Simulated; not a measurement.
# Magnetic state of TlFe2S2 from several starts

Aim: find out whether TlFe2S2 carries moments, and which collinear order costs least.

Program: an electronic-structure code. Level of theory: PBEsol with U = 4.5 eV on Fe d; plane-wave spin-polarised DFT, collinear, PAW, self-consistent single point; PAW set soft_1. Results are calculated unless marked as measured.

Report form: the programs' logs are mostly left out.

In doubt: couplings from runs with rigid moments are approximate, which bears on exchange couplings and what follows from them.

## 1. Starting point

It takes space group I4/mmm (No. 139, tetragonal). Conventional cell: a = 3.626 Å, b = 3.626 Å, c = 14.529 Å, α = 90.00°, β = 90.00°, γ = 90.00°. Nearest to Tl lie 8 S at 3.34 Å and 4 Tl at 3.63 Å. Nearest to Fe lie 4 S at 2.35 Å and 4 Fe at 2.56 Å. S has 4 Fe at 2.35 Å nearest. Farther neighbours and most contacts between anions are not listed.

## 2. Start 1: ferro ++

The first start has every moment pointing the same way.

input.yaml

```yaml
crystal:
  lattice:
    - [-1.813012, 1.813012, 7.264464]
    - [1.813012, -1.813012, 7.264464]
    - [1.813012, 1.813012, -7.264464]
  atoms:
    - { symbol: Tl, position: [0.0, 0.0, 0.0] }
    - { symbol: Fe, position: [0.75, 0.25, 0.5], spin: 4.0 }
    - { symbol: Fe, position: [0.25, 0.75, 0.5], spin: 4.0 }
    - { symbol: S, position: [0.647283, 0.647283, 0.0] }
    - { symbol: S, position: [0.352717, 0.352717, 0.0] }
magnetization:
  spin_polarized: true
kpoints:
  mp_grid: { grid: [10, 10, 10] }
hamiltonian:
  xc: pbesol
  hubbard:
    sites: [{ species: Fe, l: d, u_eff: 4.5 }]
    projectors: ortho-atomic
  pseudopotentials: { kind: paw, paw: { folder: soft_1 }, xc_functional: pbe }
scf:
  occupations: { method: fermi_dirac, width: 0.05 }
checkpoint:
  write: ground.run
  compress: false
  write_wavefunctions: false
  write_every: 100000
```

The run is started by

```bash
$ dft run input.yaml --threads 4 --pin off --max-ram 8192MiB --backend cpu --events-out ev --progress --plain --runs-dir out
```

The job ended after 6.2 min (4 threads of Arm Neoverse V2, shared host; peak memory 4.8 GiB; 24 min of CPU time).

Site moment by atom:

| atom | site moment (μB) |
| --- | --- |
| Tl1 | 0.04 |
| Fe2 | 3.01 |
| Fe3 | 3.13 |
| S4 | 0.13 |
| S5 | 0.13 |

The run ends ferromagnetic, with moments up to 3.13 μB.

## 3. Start 2: antiferro +−

Opposed moments come next; the k mesh has the same density, so that energies compare.

The shells start from the occupation matrices of the lowest run so far, in the hope that the orders share one orbital state.

input.yaml

```yaml
crystal:
  lattice:
    - [-1.813012, 1.813012, 7.264464]
    - [1.813012, -1.813012, 7.264464]
    - [1.813012, 1.813012, -7.264464]
  atoms:
    - { symbol: Tl, position: [0.0, 0.0, 0.0] }
    - { symbol: Fe, position: [0.75, 0.25, 0.5], spin: 4.0 }
    - { symbol: Fe, position: [0.25, 0.75, 0.5], spin: -4.0 }
    - { symbol: S, position: [0.647283, 0.647283, 0.0] }
    - { symbol: S, position: [0.352717, 0.352717, 0.0] }
magnetization:
  spin_polarized: true
kpoints:
  mp_grid: { grid: [10, 10, 10] }
hamiltonian:
  xc: pbesol
  hubbard:
    occupation_matrices:
      a1_more:
        matrix:
          - [0.984, 0.0, 0.0, 0.0, 0.0027]
          - [0.0, 0.9829, -0.0007, 0.0, 0.0]
          - [0.0, -0.0007, 0.9829, 0.0, 0.0]
          - [0.0, 0.0, 0.0, 0.9864, 0.0]
          - [0.0027, 0.0, 0.0, 0.0, 0.9793]
      a1_less:
        matrix:
          - [0.7341, 0.0, 0.0, 0.0, -0.1551]
          - [0.0, 0.1242, -0.0017, 0.0, 0.0]
          - [0.0, -0.0017, 0.1242, 0.0, 0.0]
          - [0.0, 0.0, 0.0, 0.0985, 0.0]
          - [-0.1551, 0.0, 0.0, 0.0, 0.7097]
      a2_more:
        matrix:
          - [0.9899, 0.0, 0.0, 0.0, -0.0022]
          - [0.0, 0.985, -0.0006, 0.0, 0.0]
          - [0.0, -0.0006, 0.985, 0.0, 0.0]
          - [0.0, 0.0, 0.0, 0.9884, 0.0]
          - [-0.0022, 0.0, 0.0, 0.0, 0.9826]
      a2_less:
        matrix:
          - [0.2359, 0.0, 0.0, 0.0, 0.2819]
          - [0.0, 0.3441, 0.1954, 0.0, 0.0]
          - [0.0, 0.1954, 0.3441, 0.0, 0.0]
          - [0.0, 0.0, 0.0, 0.0967, 0.0]
          - [0.2819, 0.0, 0.0, 0.0, 0.6633]
    sites:
      - { site: 1, l: d, u_eff: 4.5, starting_ns: [{ spin: up, occupation_matrix: a1_more }, { spin: down, occupation_matrix: a1_less }] }
      - { site: 2, l: d, u_eff: 4.5, starting_ns: [{ spin: up, occupation_matrix: a2_less }, { spin: down, occupation_matrix: a2_more }] }
    projectors: ortho-atomic
  pseudopotentials: { kind: paw, paw: { folder: soft_1 }, xc_functional: pbe }
scf:
  occupations: { method: fermi_dirac, width: 0.05 }
  lower_state_search: "off"
checkpoint:
  write: ground.run
  compress: false
  write_wavefunctions: false
  write_every: 100000
```

Wall time 81 s (4 threads); peak memory 1.2 GiB.

Site moment by atom:

| atom | site moment (μB) |
| --- | --- |
| Tl1 | -0.02 |
| Fe2 | 2.39 |
| Fe3 | -3.18 |
| S4 | -0.07 |
| S5 | -0.07 |

The program warns that the typed orbital occupations were not kept in this run.

The run ends ferrimagnetic, with moments up to 3.18 μB, 20.0 meV an atom below the first run in free energy.

## 4. Start 3: antiferro q=(0,0,1/2) +−+−

Wavevectors q are in fractions of the reciprocal vectors of the first cell as typed.

The shells start from the occupation matrices of the lowest run so far, in the hope that the orders share one orbital state.

The cell is doubled to 10 atoms to hold this order.

input.yaml

```yaml
crystal:
  lattice:
    - [-1.813012, 1.813012, 7.264464]
    - [1.813012, -1.813012, 7.264464]
    - [3.626024, 3.626024, -14.528928]
  atoms:
    - { symbol: Tl, position: [0.0, 0.0, 0.0] }
    - { symbol: Tl, position: [0.0, 0.0, 0.5] }
    - { symbol: Fe, position: [0.75, 0.25, 0.25], spin: 4.0 }
    - { symbol: Fe, position: [0.75, 0.25, 0.75], spin: -4.0 }
    - { symbol: Fe, position: [0.25, 0.75, 0.25], spin: 4.0 }
    - { symbol: Fe, position: [0.25, 0.75, 0.75], spin: -4.0 }
    - { symbol: S, position: [0.647283, 0.647283, 0.0] }
    - { symbol: S, position: [0.647283, 0.647283, 0.5] }
    - { symbol: S, position: [0.352717, 0.352717, 0.0] }
    - { symbol: S, position: [0.352717, 0.352717, 0.5] }
magnetization:
  spin_polarized: true
kpoints:
  mp_grid: { grid: [10, 10, 5] }
hamiltonian:
  xc: pbesol
  hubbard:
    occupation_matrices:
      a1_more:
        matrix:
          - [0.9362, 0.0, 0.0, 0.0, 0.0]
          - [0.0, 0.957, 0.0, 0.0, 0.0]
          - [0.0, 0.0, 0.957, 0.0, 0.0]
          - [0.0, 0.0, 0.0, 0.9697, 0.0]
          - [0.0, 0.0, 0.0, 0.0, 0.9071]
      a1_less:
        matrix:
          - [0.9414, 0.0, 0.0, 0.0, 0.0]
          - [0.0, 0.1024, 0.0, 0.0, 0.0]
          - [0.0, 0.0, 0.1024, 0.0, 0.0]
          - [0.0, 0.0, 0.0, 0.0736, 0.0]
          - [0.0, 0.0, 0.0, 0.0, 0.926]
      a2_more:
        matrix:
          - [0.9829, 0.0, 0.0, 0.0, 0.0]
          - [0.0, 0.9833, 0.0, 0.0, 0.0]
          - [0.0, 0.0, 0.9833, 0.0, 0.0]
          - [0.0, 0.0, 0.0, 0.9868, 0.0]
          - [0.0, 0.0, 0.0, 0.0, 0.9887]
      a2_less:
        matrix:
          - [0.9468, 0.0, 0.0, 0.0, -0.0002]
          - [0.0, 0.1462, 0.0, 0.0, 0.0]
          - [0.0, 0.0, 0.1462, 0.0, 0.0]
          - [0.0, 0.0, 0.0, 0.127, 0.0]
          - [-0.0002, 0.0, 0.0, 0.0, 0.2537]
    sites:
      - { site: 2, l: d, u_eff: 4.5, starting_ns: [{ spin: up, occupation_matrix: a1_more }, { spin: down, occupation_matrix: a1_less }] }
      - { site: 3, l: d, u_eff: 4.5, starting_ns: [{ spin: up, occupation_matrix: a1_less }, { spin: down, occupation_matrix: a1_more }] }
      - { site: 4, l: d, u_eff: 4.5, starting_ns: [{ spin: up, occupation_matrix: a2_more }, { spin: down, occupation_matrix: a2_less }] }
      - { site: 5, l: d, u_eff: 4.5, starting_ns: [{ spin: up, occupation_matrix: a2_less }, { spin: down, occupation_matrix: a2_more }] }
    projectors: ortho-atomic
  pseudopotentials: { kind: paw, paw: { folder: soft_1 }, xc_functional: pbe }
scf:
  occupations: { method: fermi_dirac, width: 0.05 }
  lower_state_search: "off"
checkpoint:
  write: ground.run
  compress: false
  write_wavefunctions: false
  write_every: 100000
```

The job ended after 74 s (4 threads; peak memory 2 GiB; 4.8 min of CPU time).

Site moment by atom:

| atom | site moment (μB) |
| --- | --- |
| Tl1 | 0.00 |
| Tl2 | 0.00 |
| Fe3 | 2.58 |
| Fe4 | -2.58 |
| Fe5 | 3.14 |
| Fe6 | -3.14 |
| S7 | 0.00 |
| S8 | 0.00 |
| S9 | 0.00 |
| S10 | 0.00 |

The run ends antiferromagnetic, with moments up to 3.14 μB, 36.4 meV an atom below the first run in free energy.

## 5. Start 4: antiferro q=(0,1/2,0) +−+−

A self-consistent run from these starting moments shows which magnetic state they lead to.

To compare like with like, the orbital state of the lowest run so far is carried over.

The cell is doubled to 10 atoms to hold this order.

This run holds the same structure in another cell (b 7.704 → 15.407 Å, c 15.407 → 7.704 Å).

input.yaml

```yaml
crystal:
  lattice:
    - [-1.813012, 1.813012, 7.264464]
    - [3.626024, -3.626024, 14.528928]
    - [1.813012, 1.813012, -7.264464]
  atoms:
    - { symbol: Tl, position: [0.0, 0.0, 0.0] }
    - { symbol: Tl, position: [0.0, 0.5, 0.0] }
    - { symbol: Fe, position: [0.75, 0.125, 0.5], spin: 4.0 }
    - { symbol: Fe, position: [0.75, 0.625, 0.5], spin: -4.0 }
    - { symbol: Fe, position: [0.25, 0.375, 0.5], spin: 4.0 }
    - { symbol: Fe, position: [0.25, 0.875, 0.5], spin: -4.0 }
    - { symbol: S, position: [0.647283, 0.3236415, 0.0] }
    - { symbol: S, position: [0.647283, 0.8236415, 0.0] }
    - { symbol: S, position: [0.352717, 0.1763585, 0.0] }
    - { symbol: S, position: [0.352717, 0.6763585, 0.0] }
magnetization:
  spin_polarized: true
kpoints:
  mp_grid: { grid: [10, 5, 10] }
hamiltonian:
  xc: pbesol
  hubbard:
    occupation_matrices:
      a1_more:
        matrix:
          - [0.9594, 0.0, 0.0, 0.0, 0.0231]
          - [0.0, 0.9637, 0.0044, 0.0, 0.0]
          - [0.0, 0.0044, 0.9637, 0.0, 0.0]
          - [0.0, 0.0, 0.0, 0.9747, 0.0]
          - [0.0231, 0.0, 0.0, 0.0, 0.9374]
      a1_less:
        matrix:
          - [0.8919, 0.0, 0.0, 0.0, -0.0551]
          - [0.0, 0.105, -0.006, 0.0, 0.0]
          - [0.0, -0.006, 0.105, 0.0, 0.0]
          - [0.0, 0.0, 0.0, 0.0746, 0.0]
          - [-0.0551, 0.0, 0.0, 0.0, 0.8645]
      a2_more:
        matrix:
          - [0.9811, 0.0, 0.0, 0.0, -0.0002]
          - [0.0, 0.981, 0.0006, 0.0, 0.0]
          - [0.0, 0.0006, 0.981, 0.0, 0.0]
          - [0.0, 0.0, 0.0, 0.9877, 0.0]
          - [-0.0002, 0.0, 0.0, 0.0, 0.9882]
      a2_less:
        matrix:
          - [0.9298, 0.0, 0.0, 0.0, 0.1055]
          - [0.0, 0.149, 0.0091, 0.0, 0.0]
          - [0.0, 0.0091, 0.149, 0.0, 0.0]
          - [0.0, 0.0, 0.0, 0.1119, 0.0]
          - [0.1055, 0.0, 0.0, 0.0, 0.3062]
    sites:
      - { site: 2, l: d, u_eff: 4.5, starting_ns: [{ spin: up, occupation_matrix: a1_more }, { spin: down, occupation_matrix: a1_less }] }
      - { site: 3, l: d, u_eff: 4.5, starting_ns: [{ spin: up, occupation_matrix: a1_less }, { spin: down, occupation_matrix: a1_more }] }
      - { site: 4, l: d, u_eff: 4.5, starting_ns: [{ spin: up, occupation_matrix: a2_more }, { spin: down, occupation_matrix: a2_less }] }
      - { site: 5, l: d, u_eff: 4.5, starting_ns: [{ spin: up, occupation_matrix: a2_less }, { spin: down, occupation_matrix: a2_more }] }
    projectors: ortho-atomic
  pseudopotentials: { kind: paw, paw: { folder: soft_1 }, xc_functional: pbe }
scf:
  occupations: { method: fermi_dirac, width: 0.05 }
  lower_state_search: "off"
checkpoint:
  write: ground.run
  compress: false
  write_wavefunctions: false
  write_every: 100000
```

Run time: 4 min. Hardware: 4 threads; peak memory 4.6 GiB; 16 min of CPU time.

The run ends antiferromagnetic, with moments up to 3.08 μB, 46.0 meV an atom below the first run in free energy.

## 6. Start 5: antiferro q=(0,0,1/2) +−+−

An open shell under U can end in several orbital states, so this order is run again from the occupation matrices of the lowest run so far.

input.yaml

```yaml
crystal:
  lattice:
    - [-1.813012, 1.813012, 7.264464]
    - [1.813012, -1.813012, 7.264464]
    - [3.626024, 3.626024, -14.528928]
  atoms:
    - { symbol: Tl, position: [0.0, 0.0, 0.0] }
    - { symbol: Tl, position: [0.0, 0.0, 0.5] }
    - { symbol: Fe, position: [0.75, 0.25, 0.25], spin: 4.0 }
    - { symbol: Fe, position: [0.75, 0.25, 0.75], spin: -4.0 }
    - { symbol: Fe, position: [0.25, 0.75, 0.25], spin: 4.0 }
    - { symbol: Fe, position: [0.25, 0.75, 0.75], spin: -4.0 }
    - { symbol: S, position: [0.647283, 0.647283, 0.0] }
    - { symbol: S, position: [0.647283, 0.647283, 0.5] }
    - { symbol: S, position: [0.352717, 0.352717, 0.0] }
    - { symbol: S, position: [0.352717, 0.352717, 0.5] }
magnetization:
  spin_polarized: true
kpoints:
  mp_grid: { grid: [10, 10, 5] }
hamiltonian:
  xc: pbesol
  hubbard:
    occupation_matrices:
      a1_more:
        matrix:
          - [0.9646, 0.0043, 0.0, 0.0002, 0.0]
          - [0.0043, 0.9688, 0.0, -0.0044, 0.0]
          - [0.0, 0.0, 0.973, 0.0, 0.0046]
          - [0.0002, -0.0044, 0.0, 0.9786, 0.0]
          - [0.0, 0.0, 0.0046, 0.0, 0.9561]
      a1_less:
        matrix:
          - [0.8652, 0.0931, -0.0001, 0.0072, 0.0]
          - [0.0931, 0.1255, 0.0, -0.0131, 0.0001]
          - [-0.0001, 0.0, 0.131, 0.0, 0.1343]
          - [0.0072, -0.0131, 0.0, 0.0796, -0.0001]
          - [0.0, 0.0001, 0.1343, -0.0001, 0.7657]
      a2_more:
        matrix:
          - [0.9781, 0.0051, 0.0, -0.0018, 0.0]
          - [0.0051, 0.9785, 0.0, -0.0019, 0.0]
          - [0.0, 0.0, 0.981, 0.0, 0.0031]
          - [-0.0018, -0.0019, 0.0, 0.9869, 0.0]
          - [0.0, 0.0, 0.0031, 0.0, 0.9833]
      a2_less:
        matrix:
          - [0.8482, -0.0825, 0.0001, 0.2485, -0.0004]
          - [-0.0825, 0.1857, 0.0, -0.0585, 0.0001]
          - [0.0001, 0.0, 0.1441, 0.0, 0.0525]
          - [0.2485, -0.0585, 0.0, 0.2048, -0.0002]
          - [-0.0004, 0.0001, 0.0525, -0.0002, 0.3109]
    sites:
      - { site: 2, l: d, u_eff: 4.5, starting_ns: [{ spin: up, occupation_matrix: a1_more }, { spin: down, occupation_matrix: a1_less }] }
      - { site: 3, l: d, u_eff: 4.5, starting_ns: [{ spin: up, occupation_matrix: a1_less }, { spin: down, occupation_matrix: a1_more }] }
      - { site: 4, l: d, u_eff: 4.5, starting_ns: [{ spin: up, occupation_matrix: a2_more }, { spin: down, occupation_matrix: a2_less }] }
      - { site: 5, l: d, u_eff: 4.5, starting_ns: [{ spin: up, occupation_matrix: a2_less }, { spin: down, occupation_matrix: a2_more }] }
    projectors: ortho-atomic
  pseudopotentials: { kind: paw, paw: { folder: soft_1 }, xc_functional: pbe }
scf:
  occupations: { method: fermi_dirac, width: 0.05 }
  lower_state_search: "off"
checkpoint:
  write: ground.run
  compress: false
  write_wavefunctions: false
  write_every: 100000
```

Wall time 4.1 min (4 threads); peak memory 4.6 GiB.

Residual by cycle:

cycle, log10 residual and a bar from the least value:
```
        1        0.9 ##############################
        4       -0.7 #######################
        6       -2.2 #################
        9       -2.9 ##############
       12       -2.9 ##############
       14       -3.9 #########
       17       -4.0 #########
       19       -3.6 ###########
       22       -4.5 #######
       25       -5.1 ####
       27       -4.7 ######
       30       -6.1
```

The run was cut off at its time limit.

After 30 cycles the residual stands at 8.6e-7.

The program's message: “Error: SIGTERM received: cancelled by the caller after 30 completed SCF iterations”

## 7. Run 6 (antiferro +−)

An open shell under U can end in several orbital states, so this order is run again from the occupation matrices of the lowest run so far.

input.yaml

```yaml
crystal:
  lattice:
    - [-1.813012, 1.813012, 7.264464]
    - [1.813012, -1.813012, 7.264464]
    - [1.813012, 1.813012, -7.264464]
  atoms:
    - { symbol: Tl, position: [0.0, 0.0, 0.0] }
    - { symbol: Fe, position: [0.75, 0.25, 0.5], spin: 4.0 }
    - { symbol: Fe, position: [0.25, 0.75, 0.5], spin: -4.0 }
    - { symbol: S, position: [0.647283, 0.647283, 0.0] }
    - { symbol: S, position: [0.352717, 0.352717, 0.0] }
magnetization:
  spin_polarized: true
kpoints:
  mp_grid: { grid: [10, 10, 10] }
hamiltonian:
  xc: pbesol
  hubbard:
    occupation_matrices:
      a1_more:
        matrix:
          - [0.9646, 0.0043, 0.0, 0.0002, 0.0]
          - [0.0043, 0.9688, 0.0, -0.0044, 0.0]
          - [0.0, 0.0, 0.973, 0.0, 0.0046]
          - [0.0002, -0.0044, 0.0, 0.9786, 0.0]
          - [0.0, 0.0, 0.0046, 0.0, 0.9561]
      a1_less:
        matrix:
          - [0.8652, 0.0931, -0.0001, 0.0072, 0.0]
          - [0.0931, 0.1255, 0.0, -0.0131, 0.0001]
          - [-0.0001, 0.0, 0.131, 0.0, 0.1343]
          - [0.0072, -0.0131, 0.0, 0.0796, -0.0001]
          - [0.0, 0.0001, 0.1343, -0.0001, 0.7657]
      a2_more:
        matrix:
          - [0.9781, 0.0051, 0.0, -0.0018, 0.0]
          - [0.0051, 0.9785, 0.0, -0.0019, 0.0]
          - [0.0, 0.0, 0.981, 0.0, 0.0031]
          - [-0.0018, -0.0019, 0.0, 0.9869, 0.0]
          - [0.0, 0.0, 0.0031, 0.0, 0.9833]
      a2_less:
        matrix:
          - [0.8482, -0.0825, 0.0001, 0.2485, -0.0004]
          - [-0.0825, 0.1857, 0.0, -0.0585, 0.0001]
          - [0.0001, 0.0, 0.1441, 0.0, 0.0525]
          - [0.2485, -0.0585, 0.0, 0.2048, -0.0002]
          - [-0.0004, 0.0001, 0.0525, -0.0002, 0.3109]
    sites:
      - { site: 1, l: d, u_eff: 4.5, starting_ns: [{ spin: up, occupation_matrix: a1_more }, { spin: down, occupation_matrix: a1_less }] }
      - { site: 2, l: d, u_eff: 4.5, starting_ns: [{ spin: up, occupation_matrix: a2_less }, { spin: down, occupation_matrix: a2_more }] }
    projectors: ortho-atomic
  pseudopotentials: { kind: paw, paw: { folder: soft_1 }, xc_functional: pbe }
scf:
  occupations: { method: fermi_dirac, width: 0.05 }
  lower_state_search: "off"
checkpoint:
  write: ground.run
  compress: false
  write_wavefunctions: false
  write_every: 100000
```

Run time: 4 min. Hardware: 4 threads; peak memory 2.9 GiB.

The run was cut off at the time limit after its SCF loop had closed; no result of it is taken.

## 8. The states side by side

Lowest of the starts tried; no proof of the ground state. Ranking, by row:

| typed order | final state | order kept | energy over the lowest (meV an atom) | energy (meV a magnetic atom) | largest moment (μB) | net moment (μB a cell) | atoms |
| --- | --- | --- | --- | --- | --- | --- | --- |
| antiferro q=(0,1/2,0) +-+- | antiferromagnetic | yes | 0 | 0 | 3.08 | 0 | 10 |
| antiferro q=(0,0,1/2) +-+- | antiferromagnetic | yes | 9.574 | 23.93 | 3.135 | 0 | 10 |
| antiferro +- | ferrimagnetic | yes | 25.95 | 64.88 | 3.179 | -0.999 | 5 |
| ferro ++ | ferromagnetic | yes | 45.98 | 114.9 | 3.134 | 7 | 5 |

## 9. Against a Heisenberg model

Couplings from a run on the lowest state (rigid moments), the nearest shells, then any above a tenth of the largest J:

| pair | distance (Å) | mean J (meV) | range within the shell (meV) |
| --- | --- | --- | --- |
| Fe–Fe | 2.56 | 2.30 | 34 |
| Fe–Fe | 3.63 | -4.85 | 1.9 |
| Fe–Fe | 5.13 | -1.31 | 1.8 |
| Fe–Fe | 5.73 | 0.0778 | 0.50 |
| Fe–Fe | 7.25 | 0.0245 | 0.48 |
| Fe–Fe | 7.26 | 0.0770 | 0.017 |
| Fe–Fe | 7.69 | 0.102 | 0.21 |
| Fe–Fe | 7.70 | -0.0818 | 0.17 |

With E = −Σ J e·e over ordered pairs, summed pair by pair out to 10.26 Å, the orders cost (meV a magnetic atom):

| typed order | self-consistent | from the couplings |
| --- | --- | --- |
| antiferro q=(0,1/2,0) +-+- | 0.0 | 0.0 |
| antiferro q=(0,0,1/2) +-+- | 23.9 | 57.6 |
| antiferro +- | 64.9 | 107.4 |
| ferro ++ | 114.9 | 87.3 |

## 10. Outcome

```
lowest state found                : antiferromagnetic (typed antiferro q=(0,1/2,0) +−+−)
largest site moment in that state : 3.08 μB
net moment a cell in that state   : 0 μB
next state                        : antiferromagnetic, 23.9 meV a magnetic atom higher
```

Of the runs that finished, the antiferromagnetic state from the start «antiferro q=(0,1/2,0) +−+−» lies lowest, with moments up to 3.08 μB, 24 meV a magnetic atom below the next, another antiferromagnetic state. Some runs did not keep the orbital occupations they were started from; how far that moves their energies was not tested. The couplings rank the orders otherwise than the self-consistent runs; why was not tested.

What this leaves open: Only free energies at a smearing of 0.05 eV are compared; with states at the Fermi level the differences shift at zero width. Only 4 distinct collinear end states were compared; further patterns, canted and longer-period orders are not in the ranking. The cell is a computed entry of a database, at its computed volume; whether it is the phase that this substance takes at low temperature was not checked, so the results belong to this structure alone. The program's own search for lower states was off in the run that this rests on.

[Logs and program files are shortened in this print: banners, set-up blocks, solver, clock and traceback lines can be left out without a mark of their own.]

[Logs are printed without paths, hosts, clocks, repeated set-up lines and the standing remarks that a program may print on its own settings, such as how far it seeks lower states.]

[Hosts, paths, dates, database ids (printed as entryN), source tags and the programs' standing remarks are cut or masked in the printed files.]

[Where a cell is said to come from a database of computed structures, the database is the Materials Project.]
